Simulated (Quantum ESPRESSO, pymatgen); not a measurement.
# TiO2 (Rutile): is the PBE cell converged?, part 2 of 2

A determination of TiO2 (Rutile) (American Mineralogist 80 448 1995; from the Crystallography Open Database) has the symmetry P4_2/mnm by its coordinates and, in the standard setting, a = 4.5922 Å, c = 2.9574 Å, at 300 K. Of 7 other database entries left by a screen for date, conditions and known doubts (one for each paper, copies merged, outliers from papers on other subjects dropped), 7 agree within 0.3 % on the edges; their volumes differ by -0.1 to +0.1 %. The database also has entries of this formula in I4_1/amd, Pbca and Pbcn, which weren't examined. The calculations give a static lattice, without the thermal and zero-point expansion that the measured cell holds, so a cell somewhat smaller than measured can be the better one. Before PBE is judged against this, how far do numerical settings move its result?

Plane-wave DFT relaxations.

So far. Step 3 (PBE, k-mesh 3×3×4): PBE, k-mesh 3×3×4: volume error +2.6 %, against +2.6 % for PBE; the edges move by 0.12 % at most. Step 4 (PBE, cutoff 735 eV): PBE, cutoff 735 eV: volume error +2.5 %, against +2.6 % for PBE; the edges move by 0.03 % at most.

## 5. PBE, k-mesh 4×4×7

Level of this step: DFT, PBE, plane waves, GBRV 1.5 ultrasoft potentials, scalar-relativistic, no spin, cell and ions relaxed at zero pressure, no thermal or zero-point expansion (Quantum ESPRESSO).

This run takes the base input with another k-mesh, to see whether the cell has converged in Brillouin-zone sampling.

pw.in reads:

```
&control
  calculation = 'vc-relax'
  pseudo_dir = './'
  outdir = './tmp'
  disk_io = 'none'
  tstress = .true.
  tprnfor = .true.
  forc_conv_thr = 3.89e-04
  etot_conv_thr = 1.0e-4
  nstep = 60
/
&system
  ibrav = 0
  nat = 6
  ntyp = 2
  ecutwfc = 40
  ecutrho = 240
  occupations = 'smearing'
  smearing = 'fd'
  degauss = 0.00367
/
&electrons
  conv_thr = 3.0e-08
  mixing_beta = 0.4
  electron_maxstep = 120
/
&ions
/
&cell
  press_conv_thr = 0.15
/
ATOMIC_SPECIES
  Ti 47.867 ti_pbe_v1.4.uspp.F.UPF
  O 15.999 o_pbe_v1.2.uspp.F.UPF
CELL_PARAMETERS angstrom
  4.59220000 0.00000000 0.00000000
  0.00000000 4.59220000 0.00000000
  0.00000000 0.00000000 2.95740000
ATOMIC_POSITIONS crystal
  Ti 0.00000000 0.00000000 0.00000000
  Ti 0.50000000 0.50000000 0.50000000
  O 0.30496000 0.30496000 0.00000000
  O 0.19504000 0.80496000 0.50000000
  O 0.69504000 0.69504000 0.00000000
  O 0.80496000 0.19504000 0.50000000
K_POINTS automatic
  4 4 7 0 0 0
```

Launch:

```console
$ OMP_NUM_THREADS=1 mpirun -n 8 pw.x -nk 8 -in pw.in > pw.x.log
```

The program printed:

```text
[banner, memory and clock lines left out]
Program PWSCF v.7.5 starts

          URL

     Message from routine setup:
     using ibrav=0 with symmetry is DISCOURAGED, use correct ibrav instead

     G-vector sticks info

     bravais-lattice index     =            0
     lattice parameter (alat)  =       8.6780  a.u.
     unit-cell volume          =     420.8703 (a.u.)^3
     number of atoms/cell      =            6
[...]
Computing stress (Cartesian axis) and pressure

     negative rho (up, down):  2.807E-03 0.000E+00
          total   stress  (Ry/bohr**3)                   (kbar)     P=        0.40
[...]
0.00000000   0.00000303   0.00000000            0.00        0.45        0.00
   0.00000000   0.00000000   0.00000209            0.00        0.00        0.31

     Message from routine punch:
     Nothing written, as per user request (disk_io='none')

     [... timings left out ...]
[key lines of the parts left out:]
!    total energy              =    -368.45049421 Ry
the Fermi energy is     9.6442 ev
convergence has been achieved in  13 iterations
```

It took 27 s on 8 MPI ranks of Arm Neoverse V1, shared host; peak memory 0.58 GiB.

Conventional cell: a = 4.6455 Å (+1.16 %), c = 2.9652 Å (+0.26 %); volume 10.665 Å³ an atom.

PBE, k-mesh 4×4×7: volume error +2.6 %, against +2.6 % for PBE; the edges move by 0.00 % at most.

## 6. PBE, k-mesh 8×8×12

This run takes the base input with another k-mesh, to see whether the cell has converged in Brillouin-zone sampling.

Edit pw.in of step 5 so:

```diff
@@ -46,2 +46,2 @@
 K_POINTS automatic
-  4 4 7 0 0 0
+  8 8 12 0 0 0
```

The program printed:

```text
[banner, memory and clock lines left out]
Program PWSCF v.7.5 starts

          URL

     Message from routine setup:
     using ibrav=0 with symmetry is DISCOURAGED, use correct ibrav instead

     G-vector sticks info

     bravais-lattice index     =            0
     lattice parameter (alat)  =       8.6780  a.u.
     unit-cell volume          =     420.8703 (a.u.)^3
     number of atoms/cell      =            6
[...]
Computing stress (Cartesian axis) and pressure

     negative rho (up, down):  2.807E-03 0.000E+00
          total   stress  (Ry/bohr**3)                   (kbar)     P=        0.48
[...]
0.00000000   0.00000362   0.00000000            0.00        0.53        0.00
   0.00000000   0.00000000   0.00000245            0.00        0.00        0.36

     Message from routine punch:
     Nothing written, as per user request (disk_io='none')

     [... timings left out ...]
[key lines of the parts left out:]
!    total energy              =    -368.45052931 Ry
the Fermi energy is     9.6552 ev
convergence has been achieved in  14 iterations
```

It took 99 s on 8 MPI ranks; peak memory 0.64 GiB; 13 min of CPU time.

Conventional cell: a = 4.6455 Å (+1.16 %), c = 2.9652 Å (+0.26 %); volume 10.665 Å³ an atom.

PBE, k-mesh 8×8×12: volume error +2.6 %, against +2.6 % for PBE; the edges move by 0.00 % at most.

## 7. PBE (QE, PseudoDojo)

Quantum ESPRESSO runs PBE again with another set of potentials, PseudoDojo 0.4.1 norm-conserving, and a cutoff of 1143 eV that wasn't tested.

Edit pw.in of step 6 so:

```diff
@@ -15,4 +15,4 @@
   ntyp = 2
-  ecutwfc = 40
-  ecutrho = 240
+  ecutwfc = 84
+  ecutrho = 336
   occupations = 'smearing'
@@ -32,4 +32,4 @@
 ATOMIC_SPECIES
-  Ti 47.867 ti_pbe_v1.4.uspp.F.UPF
-  O 15.999 o_pbe_v1.2.uspp.F.UPF
+  Ti 47.867 Ti.upf
+  O 15.999 O.upf
 CELL_PARAMETERS angstrom
@@ -46,2 +46,2 @@
 K_POINTS automatic
-  8 8 12 0 0 0
+  6 6 9 0 0 0
```

The program printed:

```text
[banner, memory and clock lines left out]
Program PWSCF v.7.5 starts

          URL

     Message from routine setup:
     using ibrav=0 with symmetry is DISCOURAGED, use correct ibrav instead

     G-vector sticks info

     bravais-lattice index     =            0
     lattice parameter (alat)  =       8.6780  a.u.
     unit-cell volume          =     420.8703 (a.u.)^3
     number of atoms/cell      =            6
[...]
Total force =     0.000112     Total SCF correction =     0.000005

     Computing stress (Cartesian axis) and pressure

          total   stress  (Ry/bohr**3)                   (kbar)     P=        0.21
[...]
0.00000000   0.00000146   0.00000000            0.00        0.21        0.00
   0.00000000   0.00000000   0.00000129            0.00        0.00        0.19

     Message from routine punch:
     Nothing written, as per user request (disk_io='none')

     [... timings left out ...]
[key lines of the parts left out:]
!    total energy              =    -370.42274564 Ry
the Fermi energy is     9.7248 ev
convergence has been achieved in  17 iterations
```

Elapsed: 3.1 min, on 8 MPI ranks; peak memory 0.77 GiB; 25 min of CPU time.

Conventional cell: a = 4.6376 Å (+0.99 %), c = 2.9629 Å (+0.19 %); volume 10.620 Å³ an atom.

PBE (QE, PseudoDojo): volume error +2.2 %, against +2.6 % for PBE; the edges move by 0.17 % at most.

## 8. All runs together

| run | Δa (%) | Δc (%) | c/a | ΔV (%) | wall time |
| --- | --- | --- | --- | --- | --- |
| PBE | +1.16 | +0.26 | 0.6383 | +2.6 | 52 s |
| PBE, k-mesh 3×3×4 | +1.09 | +0.38 | 0.6395 | +2.6 | 20 s |
| PBE, cutoff 735 eV | +1.13 | +0.24 | 0.6383 | +2.5 | 95 s |
| PBE, k-mesh 4×4×7 | +1.16 | +0.26 | 0.6383 | +2.6 | 27 s |
| PBE, k-mesh 8×8×12 | +1.16 | +0.26 | 0.6383 | +2.6 | 99 s |
| PBE (QE, PseudoDojo) | +0.99 | +0.19 | 0.6389 | +2.2 | 3.1 min |

The measured c/a is 0.6440. Quantum ESPRESSO times are on 8 MPI ranks of Arm Neoverse V1, shared host.

## 9. Summary of results

```json
{"measured volume": "10.394 Å³ an atom", "PBE, base settings": "10.665 Å³ an atom (+2.6 %)", "range over the runs of the table": "+2.2 to +2.6 %"}
```

What this shows: Among the runs of the table, settings and potentials move the PBE volume by 0.4 points at most (PBE (QE, PseudoDojo)) and single edges by 0.17 %, against a volume error of +2.6 % in the base run. A denser mesh and a higher cutoff move no edge by more than 0.04 %. With other potentials the volume differs by -0.4 points (PBE (QE, PseudoDojo)); their own cutoffs and meshes weren't tested, so this compares set-ups and not programs. Thermal and zero-point motion add to the measured volume, from a few tenths of a percent in stiff or open networks to a few percent in soft salts, soft metals and crystals of the lightest elements. A static lattice lacks it, so the fair target lies below the measured volume, by an amount that wasn't calculated. The series held 10 more runs that this account leaves out, of which 2 used unsound settings on purpose. Their results may lie outside the ranges given here.

[Logs are printed without paths, hosts, clocks, repeated set-up lines and the standing remarks that a program may print on its own settings, such as how far it seeks lower states.]

[Hosts, paths, dates, database ids (printed as entryN), source tags and the programs' standing remarks are cut or masked in the printed files.]

[Quantum ESPRESSO's closing line is left out.]
